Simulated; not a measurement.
**The energy per atom of CaIn2 (P6_3/mmc)**

Wanted: CaIn2 (P6_3/mmc) at rest, in the settings of the defect cells.

Main program and level: unnamed code; plane-wave PAW DFT, PBEsol; relaxation of a reference phase for chemical potentials; PAW set soft_1.

## (1) Starting point

The structure is hexagonal, space group P6_3/mmc (No. 194). The conventional cell has a = 4.903 Å, b = 4.903 Å, c = 7.811 Å, α = 90.00°, β = 90.00°, γ = 120.00°. Nearest to Ca lie 6 In at 3.24 Å. Nearest to In lie 4 In at 2.93 to 3.13 Å and 3 Ca at 3.24 Å. Farther neighbours are not listed.

## (2) Reference phase

Cell and atoms are relaxed together, until forces and stress fall under their thresholds.

pbesol/input.yaml

```yaml
crystal:
  lattice:
    - [4.9033502, 0.0, 0.0]
    - [-2.4516751, 4.2464258, 0.0]
    - [0.0, 0.0, 7.8114262]
  atoms:
    - { symbol: Ca, position: [0.0, 0.0, 0.75] }
    - { symbol: Ca, position: [0.0, 0.0, 0.25] }
    - { symbol: In, position: [0.33333333, 0.66666667, 0.9505128] }
    - { symbol: In, position: [0.66666667, 0.33333333, 0.4505128] }
    - { symbol: In, position: [0.33333333, 0.66666667, 0.5494872] }
    - { symbol: In, position: [0.66666667, 0.33333333, 0.0494872] }
basis:
  ecutwfc: 420
  xc_grid: 2
hamiltonian:
  xc: pbesol
  pseudopotentials: { kind: paw, paw: { folder: soft_1 }, xc_functional: pbe }
kpoints:
  mp_grid: { grid: [9, 9, 5] }
scf:
  occupations: { method: fermi_dirac, width: 0.05 }
  max_iter: 150
output:
  forces: true
  stress: true
relax:
  f_tol: 0.01
  max_steps: 60
  cell: {}
checkpoint:
  write: "../pbesol.run"
  compress: false
  write_wavefunctions: false
  write_every: 100000
```

Run with:

```sh
$ dft run input.yaml --threads 4 --pin off --max-ram 6594MiB --backend cpu --events-out ev --progress --plain --runs-dir out
```

Numbers of over 12 decimals in the logs are rounded to 6 here.

Log:

```text
[... repeated set-up lines and file paths are left out, and long positions are rounded to six places ...]
Engine: dft, aarch64-unknown-linux-gnu
Pseudopotentials: kind: paw
Pseudopotential: Ca, paw, valence charge 10, recommended cutoff 420 eV (normal), soft_1/Ca.paw
Pseudopotential: In, paw, valence charge 13, recommended cutoff 420 eV (normal), soft_1/In.paw
Functional definition: PBEsol
  exchange = pbesol_x
  correlation = pbesol_c
Crystal: 6 atoms, lattice volume = 162.647 Å³
Basis set: ecut = 420 eV, 3177 PW (Γ), exchange–correlation on 72×72×108 points (8 copies of the dense FFT grid, shifted against one another)
Bands: 44, of which v1, the nominal top of the filled ones, is band 36 counted from 1 (35 counted from 0)
Symmetry: 24 space group operations
Space group: P63/mmc (ITA 194), of the structure as read, at distance tolerance 5.5e-5 Å
k-points: 36 of 405
Non-local potential: Ca, projectors of the file, l = 0: 3, l = 1: 2, l = 2: 2
Non-local potential: In, projectors of the file, l = 0: 2, l = 1: 2, l = 2: 2, l = 3: 1
PAW form: soft (Blöchl's): semilocal exchange-correlation on the pseudo side does not see the compensation charge
PAW frozen core: Ca, regenerated for the run's functional, and the local potential with it (the file was generated under x = pbe(κ = 0.804, μ = 0.219515), c = pbe(β = 0.066725))
PAW frozen core: In, regenerated for the run's functional, and the local potential with it (the file was generated under x = pbe(κ = 0.804, μ = 0.219515), c = pbe(β = 0.066725))
PAW one-centre angular grid: Ca, 110 points (default); XC on 64 Gauss nodes
PAW one-centre angular grid: In, 590 points (default); XC on 64 Gauss nodes
Initial density: superposition of atomic densities (chi_scale 0.1, normalization cell, long waves kept (reshape's long-wave potential 0.00 eV rms))
Initial wavefunctions: pseudopotential atomic-orbital guess
Functional: x = pbesol(κ = 0.804, μ = 0.123457), c = pbesol(β = 0.046)
SCF iter   1: F=—  HF=-25694.268740 eV  |F-HF|=—  |Δ(HF+E_count)|=         —  Δρ=4.18e-2  dr2=6.03e0  ethr=3.10e-3  ⟨swp⟩=11.1  Hψ=8097  notcnv=0  defer=1
preconditioner: auto → Kerker (q_TF=auto, 2.382 Å⁻¹)  [metal: Δε(μ)=0.054 eV  Ē_g=11.492 eV  σ=0.050 eV  W_gap=0.26  n_scr=34 (ndim 8)  ℏωp=21.8 eV  f_vac=0.000  D(μ)=1.24/eV (n_scr^D=2)]
SCF iter   2: F=—  HF=-25692.625004 eV  |F-HF|=—  |Δ(HF+E_count)|=    1.64e0  Δρ=1.95e-2  dr2=1.22e0  ethr=3.10e-3  ⟨swp⟩=3.1  Hψ=3399  notcnv=0  defer=36
SCF iter   3: F=—  HF=-25692.332877 eV  |F-HF|=—  |Δ(HF+E_count)|=   2.92e-1  Δρ=7.03e-3  dr2=1.29e-1  ethr=1.70e-3  ⟨swp⟩=3.9  Hψ=2703  notcnv=0  defer=37
SCF iter   4: F=—  HF=-25692.303970 eV  |F-HF|=—  |Δ(HF+E_count)|=   2.89e-2  Δρ=1.31e-3  dr2=4.03e-3  ethr=1.79e-4  ⟨swp⟩=4.1  Hψ=3051  notcnv=0  defer=42
SCF iter   5: F=—  HF=-25692.303682 eV  |F-HF|=—  |Δ(HF+E_count)|=   2.87e-4  Δρ=4.66e-4  dr2=6.17e-4  ethr=5.59e-6  ⟨swp⟩=2.1  Hψ=2900  notcnv=0  defer=41
SCF iter   6: F=—  HF=-25692.303614 eV  |F-HF|=—  |Δ(HF+E_count)|=   6.79e-5  Δρ=1.37e-4  dr2=5.77e-5  ethr=8.56e-7  ⟨swp⟩=3.0  Hψ=2591  notcnv=0  defer=41
SCF iter   7: F=—  HF=-25692.303614 eV  |F-HF|=—  |Δ(HF+E_count)|=   7.57e-7  Δρ=4.22e-5  dr2=3.35e-6  ethr=8.01e-8  ⟨swp⟩=2.0  Hψ=2876  notcnv=0  defer=41
SCF iter   8: F=—  HF=-25692.303614 eV  |F-HF|=—  |Δ(HF+E_count)|=   3.61e-8  Δρ=8.92e-6  dr2=2.66e-7  ethr=4.66e-9  ⟨swp⟩=3.0  Hψ=2805  notcnv=0  defer=41
SCF iter   9: F=-25692.303614 eV  HF=-25692.303614 eV  |F-HF|=1.64e-8  |Δ(HF+E_count)|=   7.58e-9  Δρ=3.35e-6  dr2=3.90e-8  ethr=1.39e-10  ⟨swp⟩=4.0  Hψ=4572  notcnv=0
SCF 1 converged in 9 iterations: F = -25692.303614 eV  dr2 = 3.90e-8
  greatest PAW one-centre occupation: 0.995 electrons in one spin orbital (limit 2), on the Ca atom at site 1 (counted from 0), in its partial waves of l = 0
relax step   1: F+E_penalty+E_count = -25692.30361368 eV  Δ(F+E_penalty+E_count) = +0.000e0 eV  max|allowed force component| = 3.581e-2 eV/Å  Δτ_max = 0.0000 Å  P = -1.388 GPa  Ω = 162.647 Å³  (9 SCF iters, dr2 threshold 1.00e-7 eV, accepted)
[... the SCF cycles and remarks between the steps are left out from here to the last step ...]
relax step   2: F+E_penalty+E_count = -25692.33404390 eV  Δ(F+E_penalty+E_count) = -3.043e-2 eV  max|allowed force component| = 8.140e-4 eV/Å  Δτ_max = 0.0150 Å  P = +0.114 GPa  Ω = 156.545 Å³  energy of the carried Pulay correction = +5.079e-4 eV  (6 SCF iters, dr2 threshold 6.00e-7 eV, accepted)
relax step   3: F+E_penalty+E_count = -25692.33419534 eV  Δ(F+E_penalty+E_count) = -1.514e-4 eV  max|allowed force component| = 1.808e-3 eV/Å  Δτ_max = 0.0011 Å  P = -0.014 GPa  Ω = 156.925 Å³  energy of the carried Pulay correction = +4.753e-4 eV  (5 SCF iters, dr2 threshold 6.09e-8 eV, accepted)
Initial wavefunctions: pseudopotential atomic-orbital guess (no wavefunctions were taken with the density)
iter 1 solved again at ethr=7.10e-8 eV; its pass at ethr=3.10e-3 eV (dr2=5.11e-5 eV) is discarded
SCF iter   1: F=—  HF=-25692.333735 eV  |F-HF|=—  |Δ(HF+E_count)|=         —  Δρ=3.27e-5  dr2=3.24e-7  ethr=7.10e-8  ⟨swp⟩=3.1  Hψ=12052  notcnv=0
SCF iter   2: F=—  HF=-25692.333732 eV  |F-HF|=—  |Δ(HF+E_count)|=   2.68e-6  Δρ=1.67e-5  dr2=1.07e-7  ethr=4.50e-10  ⟨swp⟩=2.0  Hψ=2728  notcnv=0
SCF iter   3: F=—  HF=-25692.333732 eV  |F-HF|=—  |Δ(HF+E_count)|=   2.60e-8  Δρ=4.13e-6  dr2=1.59e-8  ethr=1.48e-10  ⟨swp⟩=2.2  Hψ=2593  notcnv=0
SCF iter   4: F=—  HF=-25692.333732 eV  |F-HF|=—  |Δ(HF+E_count)|=   3.79e-9  Δρ=4.94e-7  dr2=7.59e-10  ethr=2.21e-11  ⟨swp⟩=2.0  Hψ=1886  notcnv=0
SCF iter   5: F=—  HF=-25692.333732 eV  |F-HF|=—  |Δ(HF+E_count)|=  3.64e-12  Δρ=1.56e-7  dr2=7.85e-11  ethr=1.05e-12  ⟨swp⟩=2.6  Hψ=2596  notcnv=0
SCF iter   6: F=-25692.333732 eV  HF=-25692.333732 eV  |F-HF|=3.64e-12  |Δ(HF+E_count)|=  3.64e-12  Δρ=4.39e-8  dr2=3.93e-12  ethr=1.00e-12  ⟨swp⟩=4.0  Hψ=4551  notcnv=0
SCF 4 converged in 6 iterations: F = -25692.333732 eV  dr2 = 3.93e-12
relax step   4: F+E_penalty+E_count = -25692.33373206 eV  Δ(F+E_penalty+E_count) = +4.633e-4 eV  max|allowed force component| = 1.819e-3 eV/Å  Δτ_max = 0.0000 Å  P = -0.015 GPa  Ω = 156.925 Å³  stress off target by 2.04e-2 GPa  SCF on the basis re-selected at this cell (its energy is not comparable with the rows above)  (6 SCF iters)
basis re-selected at this cell: Δ(F+E_penalty+E_count) = +4.633e-4 eV, ΔP = -0.001 GPa vs the last step (what re-selecting the basis moved, of the pressure what is left beyond the Pulay correction that the steps carried, after the strain that the cell walked [...]
SCF converged after 6 iterations
Free energy (F): -25692.333732 eV
Harris-Foulkes:  -25692.333732 eV  (|F-HF|=3.64e-12)
Internal energy: -25692.323954 eV  (E = F + TS)
E sigma→0 (E₀):  -25692.328843 eV
Entropy (-TS):   -0.009778 eV (-1.630 meV/atom)
Fermi energy:    9.838094 eV
--- Per-component energies (eV) ---
  E_band       = -367.061863
  E_kinetic    = 1388.280755
  E_local      = -5728.947001  (includes V_loc(G=0)·N_el)
  E_nonlocal   = 1491.612465
  E_hartree    = 2205.820324
  E_xc         = -824.062657
  E_vxc        = -679.864034  (∫ρ·V_xc dr)
  E_paw        = -18235.704992  (= ΣΔE_a)
  E_vpaw       = -1249.785275  (= ΣTr[D̂ρ^β])
  E_aug_tail   = 0.000541  (compensation charges beyond the density's cutoff)
  E_ewald      = -5990.504591
  E_core_change = 1.181203  (= ΣΔE_core)
  E_smearing   = -0.009778  (= −TS)
  E_closure    = 0.000000  (closes the sum)
  Σ components = -25692.333732   (vs F -25692.333732, Δ=0.00e0)
--- Forces (eV/Å), atoms counted from 1 ---
  atom   1  Ca    -0.00000000     0.00000000     0.00000000
  atom   2  Ca     0.00000000    -0.00000000    -0.00000000
  atom   3  In     0.00000000     0.00000000    -0.00181863
  atom   4  In     0.00000000    -0.00000000    -0.00181863
  atom   5  In     0.00000000     0.00000000     0.00181863
  atom   6  In    -0.00000000    -0.00000000     0.00181863
  max |Σ_I F_I| component: 3.47e-17 eV/Å
--- Stress (GPa, compression-positive) ---
       -0.020415       0.000000      -0.000000
        0.000000      -0.020415       0.000000
       -0.000000       0.000000      -0.003695
  P = ⅓ Tr σ = -0.0148 GPa (-0.148 kbar)
--- Relaxed structure (3 steps of the walk, 3 accepted, 1 SCFs on fresh bases) ---
  F+E_penalty+E_count = -25692.33373206 eV   max|allowed force component| = 1.819e-3 eV/Å   (the final SCF, on the basis selected at the relaxed cell)
  cell:  # Å, volume = 156.9247 Å³
    - [4.873132, 0, 0]
    - [-2.436566, 4.220256, 0]
    - [0, 0.0, 7.630348]
  atoms:
    - { symbol: Ca, position: [0, 0, 0.750000] }
    - { symbol: Ca, position: [0, 0, 0.250000] }
    - { symbol: In, position: [0.333333, 0.666667, 0.952566] }
    - { symbol: In, position: [0.666667, 0.333333, 0.452566] }
    - { symbol: In, position: [0.333333, 0.666667, 0.547434] }
    - { symbol: In, position: [0.666667, 0.333333, 0.047434] }
```

The job ended after 14 s (4 threads of Arm Neoverse V1, shared host; peak memory 0.6 GiB).

The steps of the relaxation:

| step | energy less that of the first step (eV) | largest force component (eV/Å) | pressure (GPa) | volume (Å³) |
| --- | --- | --- | --- | --- |
| 1 | 0.0000 | 0.0358 | -1.39 | 162.65 |
| 2 | -0.0304 | 0.0008 | 0.11 | 156.54 |
| 3 | -0.0306 | 0.0018 | -0.01 | 156.92 |
| 4* | -0.0301 | 0.0018 | -0.01 | 156.92 |

Relaxation steps marked * repeat the geometry before them on a plane-wave basis chosen anew for their cell, so energy and pressure can jump there.

The run keeps the 24 symmetry operations that it works with, so distortions that break them were not tested.

| conventional cell, symmetrised | before | after | change |
| --- | --- | --- | --- |
| a (Å) | 4.903 | 4.873 | -0.6 % |
| b (Å) | 4.903 | 4.873 | -0.6 % |
| c (Å) | 7.811 | 7.630 | -2.3 % |
| volume (Å³/atom) | 27.11 | 26.15 | -3.5 % |

The atoms that moved most (Å, as changes of fractional coordinates times the final cell):

| atom | dx | dy | dz | length |
| --- | --- | --- | --- | --- |
| In5 | 0.000 | 0.000 | -0.016 | 0.016 |
| In6 | 0.000 | 0.000 | -0.016 | 0.016 |
| In4 | 0.000 | 0.000 | 0.016 | 0.016 |
| In3 | 0.000 | 0.000 | 0.016 | 0.016 |

Final coordinates:

```
Ca In
1.0
     4.87313    0.00000    0.00000
    -2.43657    4.22026    0.00000
     0.00000    0.00000    7.63035
Ca In
2 4
Direct
  0.00000 0.00000 0.75000
  0.00000 0.00000 0.25000
  0.33333 0.66667 0.95257
  0.66667 0.33333 0.45257
  0.33333 0.66667 0.54743
  0.66667 0.33333 0.04743
```

Numbers from this step:

| Quantity | Value |
| --- | --- |
| energy per atom on the program's zero | -4282.0548 eV |

The relaxation ends with a largest force component of 0.0018 eV/Å and a pressure of -0.01 GPa.

## (3) Results

- formation energy from Ca (fcc) and In (body-centred tetragonal): -0.497 eV/atom
- volume per atom, start and end: 27.11 and 26.15 Å³
- cell vectors at the end, lengths: 4.873, 4.873, 7.630 Å

What this shows: The cell shrank by 3.5 % in volume. First to last step the energy falls by 0.030 eV, across changes of basis; the largest move, 0.016 Å, is that of In5 and 3 other atoms alike. The energy per atom is on the program's own zero and has a meaning only in differences between runs alike.

[Logs are printed without paths, hosts, clocks, repeated set-up lines and the standing remarks that a program may print on its own settings, such as how far it seeks lower states.]

[Elemental Th, Pa, Ac and Ra were run at their measured lattice, without relaxation.]

[Hosts, paths, dates, database ids (printed as entryN), source tags and the programs' standing remarks are cut or masked in the printed files.]
